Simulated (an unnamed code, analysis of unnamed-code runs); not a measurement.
# Migration in LiPF6 (R-3): Li_i by the interstitialcy path, charge +1, part 3 of 5

Wanted: path and barrier of a jump of Li in LiPF6 (R-3) at charge +1. The case: Li_i by the interstitialcy path, in a cell of 64 host atoms with 1 Li put in.

unnamed code; plane-wave PAW DFT, r2SCAN; nudged elastic band between two relaxed defect structures at fixed charge in a uniform background.

So far: Set-up; Relaxation of the start point, charge +1; Relaxation of the end point, charge +1.

**4. Nudged elastic band, charge +1**

5 movable images are laid between the ends on a pair-potential path, which keeps atoms from colliding in the first guess. Each image feels the true force across the path and a spring force along it. The highest image is set to climb to the top of the path.

This step: plane-wave PAW DFT, r2SCAN; nudged elastic band between two relaxed defect structures at fixed charge in a uniform background.

Input file qp1.neb/input.yaml:

```yaml
crystal:
  lattice:
    - [4.84217186, 2.79562926, 8.42567687]
    - [-4.84217186, 2.79562926, 8.42567687]
    - [0.0, -5.59125843, 8.42567691]
  atoms:
    - { symbol: Li, position: [0.24659328, 0.24576263, 0.24640679] }
    - { symbol: P, position: [-0.00052471, -0.00136303, -0.00071661] }
    - { symbol: F, position: [0.33783659, 0.44218626, 0.11044898] }
    - { symbol: F, position: [0.44302677, 0.10980877, 0.33764318] }
    - { symbol: F, position: [0.11064774, 0.33700902, 0.4428234] }
    - { symbol: F, position: [0.05557739, 0.39385812, 0.16401108] }
    - { symbol: F, position: [0.39469928, 0.16336245, 0.05539286] }
    - { symbol: F, position: [0.16420399, 0.05474218, 0.39451535] }
    - { symbol: Li, position: [0.24183937, 0.23861836, 0.77566911] }
    - { symbol: P, position: [0.00198512, -0.00165348, 0.50149434] }
    - { symbol: F, position: [0.3401257, 0.43763716, 0.60641223] }
    - { symbol: F, position: [0.44419101, 0.11033206, 0.83692331] }
    - { symbol: F, position: [0.10711318, 0.33633162, 0.94796702] }
    - { symbol: F, position: [0.0611667, 0.38780007, 0.66168015] }
    - { symbol: F, position: [0.39206269, 0.16789968, 0.55338017] }
    - { symbol: F, position: [0.16387184, 0.05211861, 0.89293316] }
    - { symbol: Li, position: [0.2394705, 0.77499538, 0.24165952] }
    - { symbol: P, position: [-0.00081172, 0.5008359, 0.00178811] }
    - { symbol: F, position: [0.33716971, 0.94731827, 0.10693228] }
    - { symbol: F, position: [0.43847843, 0.6057528, 0.33993398] }
    - { symbol: F, position: [0.11118286, 0.83626472, 0.44401047] }
    - { symbol: F, position: [0.05295757, 0.89228777, 0.16367876] }
    - { symbol: F, position: [0.38863205, 0.66103661, 0.06097436] }
    - { symbol: F, position: [0.1687282, 0.55274739, 0.39187319] }
    - { symbol: Li, position: [0.24405658, 0.75188203, 0.75392016] }
    - { symbol: P, position: [-0.00081378, 0.49702284, 0.50302931] }
    - { symbol: F, position: [0.34034921, 0.94488875, 0.60764511] }
    - { symbol: F, position: [0.44118017, 0.60980605, 0.8386501] }
    - { symbol: F, position: [0.10697085, 0.83516009, 0.94570734] }
    - { symbol: F, position: [0.05714792, 0.89023884, 0.66409205] }
    - { symbol: F, position: [0.38981475, 0.65905483, 0.55925188] }
    - { symbol: F, position: [0.16176194, 0.55645045, 0.89257658] }
    - { symbol: Li, position: [0.77586106, 0.24098178, 0.23928339] }
    - { symbol: P, position: [0.50167459, 0.00113874, -0.00099523] }
    - { symbol: F, position: [0.83710698, 0.44335037, 0.11098293] }
    - { symbol: F, position: [0.94816429, 0.10626732, 0.33698956] }
    - { symbol: F, position: [0.60660166, 0.33928025, 0.4382921] }
    - { symbol: F, position: [0.55356794, 0.3912264, 0.1685477] }
    - { symbol: F, position: [0.89312347, 0.163033, 0.05276634] }
    - { symbol: F, position: [0.66187604, 0.06033047, 0.38844485] }
    - { symbol: Li, position: [0.75411317, 0.24320714, 0.75253526] }
    - { symbol: P, position: [0.50322374, -0.00164691, 0.4976619] }
    - { symbol: F, position: [0.83884625, 0.44033474, 0.61045333] }
    - { symbol: F, position: [0.94589996, 0.10613415, 0.83580557] }
    - { symbol: F, position: [0.60784335, 0.33950553, 0.94553814] }
    - { symbol: F, position: [0.55944987, 0.38897638, 0.6597024] }
    - { symbol: F, position: [0.89276939, 0.16092251, 0.55710616] }
    - { symbol: F, position: [0.66427363, 0.05630039, 0.89089274] }
    - { symbol: Li, position: [0.75272165, 0.75327441, 0.24385632] }
    - { symbol: P, position: [0.49785658, 0.50238192, -0.00100188] }
    - { symbol: F, position: [0.83599765, 0.94506153, 0.10677815] }
    - { symbol: F, position: [0.94572095, 0.60700898, 0.34015505] }
    - { symbol: F, position: [0.61064924, 0.83800826, 0.44098057] }
    - { symbol: F, position: [0.55728991, 0.89192717, 0.16157821] }
    - { symbol: F, position: [0.89107624, 0.6634344, 0.0569511] }
    - { symbol: F, position: [0.65989268, 0.55861059, 0.38961586] }
    - { symbol: Li, position: [0.75240811, 0.75157547, 0.75222973] }
    - { symbol: P, position: [0.50114945, 0.50030487, 0.50095577] }
    - { symbol: F, position: [0.84018249, 0.94207474, 0.60686031] }
    - { symbol: F, position: [0.94291815, 0.60620164, 0.83998445] }
    - { symbol: F, position: [0.60703884, 0.83933371, 0.94273669] }
    - { symbol: F, position: [0.55885455, 0.89602082, 0.65845853] }
    - { symbol: F, position: [0.89684733, 0.65781467, 0.55866847] }
    - { symbol: F, position: [0.65864986, 0.55801694, 0.89667123] }
    - { symbol: Li, position: [0.39183299, 0.39100566, 0.39164179] }
total_charge: 1
basis:
  ecutwfc: 500
  xc_grid: 2
hamiltonian:
  xc: r2scan
kpoints:
  mp_grid: { grid: [1, 1, 1], shift: [0.25, 0.25, 0.25] }
scf:
  occupations: { method: fixed }
  max_iter: 100
output:
  forces: true
neb:
  images: 5
  f_tol: 0.03
  climbing: true
  initial_path: idpp
  max_iterations: 45
  order_check: true
  final_atoms:
    - { symbol: Li, position: [0.25452831, 0.25375612, 0.25355374] }
    - { symbol: P, position: [0.00017515, -0.00075065, -0.00082841] }
    - { symbol: F, position: [0.33711961, 0.44466585, 0.10545216] }
[... 7 atom lines left out ...]
    - { symbol: F, position: [0.33728909, 0.44722886, 0.60698162] }
[... 5 atom lines left out ...]
    - { symbol: Li, position: [0.10956555, 1.1085521, 0.10846877] }
[... 2 atom lines left out ...]
    - { symbol: F, position: [0.44815645, 0.60706917, 0.33625536] }
    - { symbol: F, position: [0.11239728, 0.83864391, 0.438858] }
[... 1 atom line left out ...]
    - { symbol: F, position: [0.39011457, 0.6631522, 0.05594454] }
    - { symbol: F, position: [0.16392988, 0.55217529, 0.39310465] }
[... 12 atom lines left out ...]
    - { symbol: F, position: [0.60802074, 0.33635296, 0.44711387] }
    - { symbol: F, position: [0.55321187, 0.39314423, 0.1628839] }
[... 11 atom lines left out ...]
    - { symbol: P, position: [0.49932608, 0.50108438, -0.00157373] }
[... 7 atom lines left out ...]
    - { symbol: P, position: [0.50167442, 0.50072895, 0.50063084] }
[... 6 atom lines left out ...]
    - { symbol: Li, position: [0.26170518, 0.72441162, 0.25816815] }
```

Run with:

```
> dft run input.yaml --threads 8 --pin off --max-ram 14131MiB --backend cpu --events-out ev --progress --plain --runs-dir out
```

Numbers of over 12 decimals in the logs are rounded to 6 here.

Output:

```text
[...]
Warning: neb: disabling space-group detection — the band's intermediate images generally break the endpoint symmetry, so the full k-mesh is solved, and no spatial operation symmetrises the density, except that a semilocal band can use its path's symmetry [...]
[...]
parallel-image band execution: 5 concurrent image workers
NEB image 0
Crystal: 65 atoms, lattice volume = 684.346 Å³
Basis set: ecut = 500 eV, 17359 PW (Γ), exchange–correlation on 150×150×150 points (8 copies of the dense FFT grid, shifted against one another)
Bands: 266, of which v1, the nominal top of the filled ones, is band 201 counted from 1 (200 counted from 0)
Symmetry: 1 space group operations
k-points: 1
[...]
SCF iter   1: F=-46844.424242 eV  HF=-46843.692049 eV  |F-HF|=7.32e-1  |Δ(HF+E_count)|=         —  Δρ=1.42e-2  dr2=1.14e0  dr2_τ=3.49e0  ethr=1.77e-3  ⟨swp⟩=6.0  Hψ=984  notcnv=0  defer=60
[...]
SCF iter   8: F=-46844.917150 eV  HF=-46844.917150 eV  |F-HF|=1.44e-8  |Δ(HF+E_count)|=   1.83e-7  Δρ=3.00e-6  dr2=3.68e-8  dr2_τ=3.06e-9  ethr=2.49e-11  ⟨swp⟩=5.0  Hψ=813  notcnv=0
SCF 1 converged in 8 iterations: F = -46844.917150 eV  dr2 = 3.68e-8
[...]
NSCF: frozen V_eff on 1 k-points
NEB image 6
SCF iter   1: F=-46844.424060 eV  HF=-46843.691989 eV  |F-HF|=7.32e-1  |Δ(HF+E_count)|=         —  Δρ=1.42e-2  dr2=1.14e0  dr2_τ=3.49e0  ethr=1.77e-3  ⟨swp⟩=6.0  Hψ=984  notcnv=0  defer=60
[...]
SCF iter   8: F=-46844.917033 eV  HF=-46844.917033 eV  |F-HF|=1.69e-8  |Δ(HF+E_count)|=   1.91e-7  Δρ=3.17e-6  dr2=4.10e-8  dr2_τ=3.39e-9  ethr=2.49e-11  ⟨swp⟩=5.0  Hψ=818  notcnv=0
SCF 2 converged in 8 iterations: F = -46844.917033 eV  dr2 = 4.10e-8
[...]
NEB end point (image 0): max|allowed force component| = 3.948e-3 eV/Å (the criterion of neb.relax_end_points is 1.000e-2)
NEB end point (image 6): max|allowed force component| = 1.122e-2 eV/Å (the criterion of neb.relax_end_points is 1.000e-2)
NEB image 1
SCF iter   1: F=-46843.863257 eV  HF=-46843.100875 eV  |F-HF|=7.62e-1  |Δ(HF+E_count)|=         —  Δρ=1.42e-2  dr2=1.13e0  dr2_τ=3.54e0  ethr=1.77e-3  ⟨swp⟩=6.0  Hψ=986  notcnv=0  defer=61
[...]
SCF iter   8: F=-46844.351131 eV  HF=-46844.351131 eV  |F-HF|=1.35e-8  |Δ(HF+E_count)|=   2.09e-7  Δρ=3.34e-6  dr2=4.41e-8  dr2_τ=4.61e-9  ethr=2.49e-11  ⟨swp⟩=5.0  Hψ=813  notcnv=0
SCF 3 converged in 8 iterations: F = -46844.351131 eV  dr2 = 4.41e-8
NEB image 2
SCF iter   1: F=-46842.882292 eV  HF=-46842.108341 eV  |F-HF|=7.74e-1  |Δ(HF+E_count)|=         —  Δρ=1.43e-2  dr2=1.13e0  dr2_τ=3.58e0  ethr=1.77e-3  ⟨swp⟩=6.0  Hψ=984  notcnv=0  defer=62
[...]
SCF iter   8: F=-46843.372179 eV  HF=-46843.372179 eV  |F-HF|=5.34e-9  |Δ(HF+E_count)|=   1.37e-7  Δρ=3.39e-6  dr2=4.75e-8  dr2_τ=5.60e-9  ethr=2.49e-11  ⟨swp⟩=5.0  Hψ=848  notcnv=0
SCF 4 converged in 8 iterations: F = -46843.372179 eV  dr2 = 4.75e-8
NEB image 3
SCF iter   1: F=-46842.467665 eV  HF=-46841.690197 eV  |F-HF|=7.77e-1  |Δ(HF+E_count)|=         —  Δρ=1.43e-2  dr2=1.14e0  dr2_τ=3.59e0  ethr=1.77e-3  ⟨swp⟩=6.0  Hψ=984  notcnv=0  defer=62
[...]
SCF iter   8: F=-46842.958377 eV  HF=-46842.958377 eV  |F-HF|=2.00e-9  |Δ(HF+E_count)|=   1.15e-7  Δρ=3.46e-6  dr2=5.11e-8  dr2_τ=6.06e-9  ethr=2.49e-11  ⟨swp⟩=5.0  Hψ=859  notcnv=0
SCF 5 converged in 8 iterations: F = -46842.958377 eV  dr2 = 5.11e-8
NEB image 4
SCF iter   1: F=-46842.892994 eV  HF=-46842.120197 eV  |F-HF|=7.73e-1  |Δ(HF+E_count)|=         —  Δρ=1.43e-2  dr2=1.14e0  dr2_τ=3.58e0  ethr=1.77e-3  ⟨swp⟩=6.0  Hψ=980  notcnv=0  defer=62
[...]
SCF iter   8: F=-46843.384665 eV  HF=-46843.384665 eV  |F-HF|=5.55e-9  |Δ(HF+E_count)|=   1.43e-7  Δρ=3.44e-6  dr2=4.92e-8  dr2_τ=5.74e-9  ethr=2.49e-11  ⟨swp⟩=5.0  Hψ=851  notcnv=0
SCF 6 converged in 8 iterations: F = -46843.384665 eV  dr2 = 4.92e-8
NEB image 5
SCF iter   1: F=-46843.863176 eV  HF=-46843.101242 eV  |F-HF|=7.62e-1  |Δ(HF+E_count)|=         —  Δρ=1.42e-2  dr2=1.13e0  dr2_τ=3.54e0  ethr=1.77e-3  ⟨swp⟩=6.0  Hψ=984  notcnv=0  defer=61
[...]
SCF iter   8: F=-46844.351502 eV  HF=-46844.351502 eV  |F-HF|=1.45e-8  |Δ(HF+E_count)|=   2.14e-7  Δρ=3.38e-6  dr2=4.56e-8  dr2_τ=4.67e-9  ethr=2.49e-11  ⟨swp⟩=5.0  Hψ=812  notcnv=0
SCF 7 converged in 8 iterations: F = -46844.351502 eV  dr2 = 4.56e-8
NEB iter   1: max|band force component| = 1.907e0 eV/Å  barrier→ = 1.9588 eV  barrier← = 1.9587 eV  Δτ_max = 0.1089 Å  (56 SCF iters)
NEB image 1
[...]
SCF iter   8: F=-46844.556915 eV  HF=-46844.556915 eV  |F-HF|=1.97e-9  |Δ(HF+E_count)|=   4.51e-8  Δρ=1.65e-6  dr2=1.30e-8  dr2_τ=1.40e-9  ethr=2.49e-11  ⟨swp⟩=4.0  Hψ=784  notcnv=0
SCF 8 converged in 8 iterations: F = -46844.556915 eV  dr2 = 1.30e-8
NEB image 2
[...]
SCF iter   8: F=-46843.956512 eV  HF=-46843.956512 eV  |F-HF|=1.46e-9  |Δ(HF+E_count)|=   1.90e-7  Δρ=2.68e-6  dr2=3.11e-8  dr2_τ=3.58e-9  ethr=2.49e-11  ⟨swp⟩=5.0  Hψ=856  notcnv=0
SCF 9 converged in 8 iterations: F = -46843.956512 eV  dr2 = 3.11e-8
NEB image 3
[...]
SCF iter   8: F=-46843.744661 eV  HF=-46843.744661 eV  |F-HF|=5.49e-9  |Δ(HF+E_count)|=   3.39e-7  Δρ=3.38e-6  dr2=4.69e-8  dr2_τ=5.55e-9  ethr=2.49e-11  ⟨swp⟩=3.0  Hψ=927  notcnv=0
SCF 10 converged in 8 iterations: F = -46843.744661 eV  dr2 = 4.69e-8
NEB image 4
[...]
SCF iter   8: F=-46843.976038 eV  HF=-46843.976038 eV  |F-HF|=2.74e-9  |Δ(HF+E_count)|=   2.03e-7  Δρ=2.93e-6  dr2=3.69e-8  dr2_τ=4.23e-9  ethr=2.49e-11  ⟨swp⟩=5.0  Hψ=856  notcnv=0
SCF 11 converged in 8 iterations: F = -46843.976038 eV  dr2 = 3.69e-8
NEB image 5
[...]
SCF iter   8: F=-46844.561725 eV  HF=-46844.561725 eV  |F-HF|=2.14e-9  |Δ(HF+E_count)|=   2.20e-8  Δρ=2.01e-6  dr2=1.73e-8  dr2_τ=1.92e-9  ethr=2.49e-11  ⟨swp⟩=4.0  Hψ=786  notcnv=0
SCF 12 converged in 8 iterations: F = -46844.561725 eV  dr2 = 1.73e-8
NEB iter   2: max|band force component| = 1.020e0 eV/Å  barrier→ = 1.1725 eV  barrier← = 1.1724 eV  Δτ_max = 0.1975 Å  (40 SCF iters)
NEB image 1
[...]
SCF iter   8: F=-46844.714556 eV  HF=-46844.714556 eV  |F-HF|=6.16e-9  |Δ(HF+E_count)|=   6.26e-7  Δρ=3.47e-6  dr2=5.94e-8  dr2_τ=6.10e-9  ethr=2.49e-11  ⟨swp⟩=3.0  Hψ=940  notcnv=0
SCF 13 converged in 8 iterations: F = -46844.714556 eV  dr2 = 5.94e-8
NEB image 2
[...]
SCF 101 converged in 9 iterations: F = -46844.526844 eV  dr2 = 4.49e-8
NEB point between images 4 and 5
[...]
SCF iter   8: F=-46844.504093 eV  HF=-46844.504093 eV  |F-HF|=9.37e-9  |Δ(HF+E_count)|=   6.49e-9  Δρ=1.45e-6  dr2=8.30e-9  dr2_τ=1.50e-9  ethr=2.49e-11  ⟨swp⟩=3.0  Hψ=933  notcnv=0
SCF 102 converged in 8 iterations: F = -46844.504093 eV  dr2 = 8.30e-9
NEB point between images 4 and 5
[...]
SCF iter   8: F=-46844.610314 eV  HF=-46844.610314 eV  |F-HF|=5.92e-8  |Δ(HF+E_count)|=   1.59e-7  Δρ=3.96e-6  dr2=6.22e-8  dr2_τ=9.54e-9  ethr=2.49e-11  ⟨swp⟩=4.0  Hψ=1032  notcnv=0
SCF 103 converged in 8 iterations: F = -46844.610314 eV  dr2 = 6.22e-8
NEB iter  14: max|band force component| = 2.180e-2 eV/Å  barrier→ = 0.4545 eV  barrier← = 0.4544 eV  CI = image 3  CI's point: of a kind that is not told: the force calls were inconclusive, a negative curvature could not be distinguished from the path's own, the only one lies far off the path, or fixed occupations may fill a level only in part  Δτ_max = 0.0000 Å  (308 SCF iters)
NEB image 3
[...]
SCF iter   2: F=-46844.462624 eV  HF=-46844.462624 eV  |F-HF|=4.19e-9  |Δ(HF+E_count)|=   3.52e-9  Δρ=1.01e-6  dr2=5.02e-9  dr2_τ=7.01e-10  ethr=5.94e-12  ⟨swp⟩=4.0  Hψ=659  notcnv=0
SCF 104 converged in 2 iterations: F = -46844.462624 eV  dr2 = 5.02e-9
[...]
SCF converged after 2 iterations
Free energy (F): -46844.462624 eV
[...]
Internal energy: -46844.462624 eV  (E = F + TS)
E sigma→0 (E₀):  -46844.462624 eV
Fermi energy:    -0.150988 eV
[...]
--- Forces (eV/Å), atoms counted from 1 ---
  atom   1  Li     0.00026694     0.00023767    -0.00084100
  atom   2  P     -0.00133570     0.00431104    -0.00258773
  [... 8 atoms left out ...]
  atom  11  F      0.00059861     0.00117262    -0.00193614
  [... 5 atoms left out ...]
  atom  17  Li     0.00891362    -0.00266894    -0.00325295
  [... 2 atoms left out ...]
  atom  20  F     -0.00037411     0.00039798    -0.00241599
  atom  21  F      0.00205956     0.00140226    -0.00098521
  [... 1 atom left out ...]
  atom  23  F     -0.00059383    -0.00016192     0.00105274
  atom  24  F      0.00007013     0.00054266     0.00029172
  [... 12 atoms left out ...]
  atom  37  F      0.00197346     0.00107329     0.00024225
  atom  38  F      0.00006021    -0.00333270     0.00308387
  [... 19 atoms left out ...]
  atom  58  P     -0.00421423    -0.00150246     0.00599604
  [... 6 atoms left out ...]
  atom  65  Li     0.00269468    -0.00183077     0.00144896
  max |Σ_I F_I| component: 2.37e-4 eV/Å
--- Band table (eV) ---
[...]
this run last wrote the band of iteration 14 to <dir>
--- NEB band (7 images, 14 band iterations, 812 SCF iterations) ---
  forward barrier  = 0.454526 eV
  backward barrier = 0.454410 eV
  climbing image's point = of a kind that is not told: the force calls were inconclusive, a negative curvature could not be distinguished from the path's own, the only one lies far off the path, or fixed occupations may fill a level only in part (lowest [...]
  energies are F+E_penalty+E_count in eV, relative to image 0
  image     s (Å)  Δ vs image 0  max|band force component| (eV/Å)
      0    0.0000      0.000000                                 —
      1    0.7255      0.193491                          2.180e-2
      2    1.4511      0.419271                          1.732e-2
  *   3    2.1767      0.454526                          1.289e-2
      4    2.9630      0.432568                          1.454e-2
      5    3.7493      0.222871                          7.092e-3
      6    4.5356      0.000117                                 —
  climbing-image geometry (image 3):
  cell:  # Å, volume = 684.3461 Å³
    - [4.84217186, 2.79562926, 8.42567687]
    - [-4.84217186, 2.79562926, 8.42567687]
    - [0.0, -5.59125843, 8.42567691]
  atoms:
    - { symbol: Li, position: [0.250494, 0.249470, 0.249842] }
    - { symbol: P, position: [-0.004725, -7.868194515282421e-5, -0.004411] }
    - { symbol: F, position: [0.342195, 0.441086, 0.102153] }
    - { symbol: F, position: [0.440124, 0.112835, 0.338335] }
    - { symbol: F, position: [0.104984, 0.340967, 0.443804] }
    - { symbol: F, position: [0.061292, 0.386601, 0.161307] }
    - { symbol: F, position: [0.396269, 0.159747, 0.055269] }
    - { symbol: F, position: [0.159729, 0.056791, 0.399039] }
    - { symbol: Li, position: [0.250222, 0.249390, 0.750551] }
    - { symbol: P, position: [-0.002989, 0.000266, 0.510669] }
    - { symbol: F, position: [0.341822, 0.447003, 0.598972] }
    - { symbol: F, position: [0.447712, 0.108367, 0.835269] }
    - { symbol: F, position: [0.110762, 0.334098, 0.942764] }
    - { symbol: F, position: [0.053210, 0.392301, 0.663941] }
    - { symbol: F, position: [0.390630, 0.166400, 0.556146] }
    - { symbol: F, position: [0.159384, 0.052593, 0.900115] }
    - { symbol: Li, position: [0.134437, 0.957216, 0.216082] }
    - { symbol: P, position: [0.002051, 0.496954, 0.000314] }
    - { symbol: F, position: [0.349669, 0.937361, 0.103603] }
    - { symbol: F, position: [0.454059, 0.615610, 0.335627] }
    - { symbol: F, position: [0.106725, 0.839228, 0.450906] }
    - { symbol: F, position: [0.046127, 0.884263, 0.163706] }
    - { symbol: F, position: [0.394807, 0.656932, 0.054213] }
    - { symbol: F, position: [0.151038, 0.563715, 0.395672] }
    - { symbol: Li, position: [0.250576, 0.749837, 0.750171] }
    - { symbol: P, position: [-0.008584, 0.500196, 0.505450] }
    - { symbol: F, position: [0.337541, 0.945818, 0.608786] }
    - { symbol: F, position: [0.448515, 0.606356, 0.830443] }
    - { symbol: F, position: [0.105641, 0.840438, 0.936340] }
    - { symbol: F, position: [0.050392, 0.895351, 0.671820] }
    - { symbol: F, position: [0.394718, 0.659740, 0.563067] }
    - { symbol: F, position: [0.163467, 0.554392, 0.891081] }
    - { symbol: Li, position: [0.752389, 0.248813, 0.249541] }
    - { symbol: P, position: [0.509427, 0.000476, -0.006198] }
    - { symbol: F, position: [0.841067, 0.437380, 0.109750] }
    - { symbol: F, position: [0.947686, 0.105599, 0.337247] }
    - { symbol: F, position: [0.612606, 0.341989, 0.439359] }
    - { symbol: F, position: [0.556488, 0.390077, 0.162368] }
    - { symbol: F, position: [0.888628, 0.158383, 0.059366] }
    - { symbol: F, position: [0.660451, 0.061984, 0.389913] }
    - { symbol: Li, position: [0.750707, 0.250121, 0.749344] }
    - { symbol: P, position: [0.499196, 0.002851, 0.499390] }
    - { symbol: F, position: [0.833235, 0.439489, 0.613712] }
    - { symbol: F, position: [0.945684, 0.114535, 0.830631] }
    - { symbol: F, position: [0.612423, 0.334369, 0.941231] }
    - { symbol: F, position: [0.555445, 0.386025, 0.668119] }
    - { symbol: F, position: [0.888621, 0.166744, 0.556401] }
    - { symbol: F, position: [0.667825, 0.060922, 0.885378] }
    - { symbol: Li, position: [0.750446, 0.750421, 0.249470] }
    - { symbol: P, position: [0.504220, 0.498772, -0.009560] }
    - { symbol: F, position: [0.832722, 0.947353, 0.096259] }
    - { symbol: F, position: [0.934950, 0.608427, 0.343979] }
    - { symbol: F, position: [0.607341, 0.842849, 0.440644] }
    - { symbol: F, position: [0.565962, 0.892205, 0.155286] }
    - { symbol: F, position: [0.893654, 0.656595, 0.059652] }
    - { symbol: F, position: [0.667640, 0.553723, 0.402414] }
    - { symbol: Li, position: [0.750350, 0.749858, 0.750190] }
    - { symbol: P, position: [0.505548, 0.500512, 0.503398] }
    - { symbol: F, position: [0.835335, 0.947207, 0.610559] }
    - { symbol: F, position: [0.943593, 0.604753, 0.839732] }
    - { symbol: F, position: [0.617752, 0.839759, 0.935910] }
    - { symbol: F, position: [0.557243, 0.895608, 0.660152] }
    - { symbol: F, position: [0.882842, 0.660795, 0.563582] }
    - { symbol: F, position: [0.665263, 0.552941, 0.890030] }
    - { symbol: Li, position: [0.370200, 0.529696, 0.291186] }
```

Run time: 16 min. Hardware: 8 threads of Arm Neoverse V2, shared host; peak memory 6.8 GiB; 1.5 h of CPU time.

The column dr2 measures how far the density is from self-consistency, as an energy; F and HF (Harris–Foulkes) agree once it is small.

Images along the path:

```csv
image,path (Å),energy (eV),"Li17: x, y, z (Å)"
0,0.000,0.0000,"-2.593, 1.485, 10.584"
1,0.726,0.1935,"-3.044, 1.509, 10.734"
2,1.451,0.4193,"-3.593, 1.622, 10.918"
3,2.177,0.4545,"-3.984, 1.844, 11.019"
4,2.963,0.4326,"-4.321, 2.184, 11.068"
5,3.749,0.2229,"-4.588, 2.514, 11.106"
6,4.536,0.0001,"-4.837, 2.799, 11.177"
```

Read from the output:

```yaml
free_energy: -46844.4626 eV
barrier_forward: 0.4545 eV
barrier_backward: 0.4544 eV
end_less_start: 1.17e-4 eV
hop_length: 2.667 Å
```

Track of the atom that was set to move:

```csv
image,x (Å),y (Å),z (Å),nearest neighbour,distance (Å)
0,0.004,-0.001,9.896,F,1.941
1,-0.22,0.25,9.958,F,1.882
2,-0.458,0.545,9.998,F,1.819
3,-0.772,0.888,10.04,F,1.783
4,-1.16,1.145,10.13,F,1.774
5,-1.748,1.281,10.32,F,1.814
6,-2.241,1.313,10.48,F,1.924
```

The band met its tolerance of 0.03 eV/Å after 14 iterations, with image 3 on top (the start counts as 0). Li17, which moves farthest between the ends, has 6 F at 1.92 to 2.18 Å nearest at the start and 4 F at 1.78 to 1.93 Å at the top.

(Part 3 of 5 ends here.)

[Logs are printed without paths, hosts, clocks, repeated set-up lines and the standing remarks that a program may print on its own settings, such as how far it seeks lower states.]

[Hosts, paths, dates, database ids (printed as entryN), source tags and the programs' standing remarks are cut or masked in the printed files.]
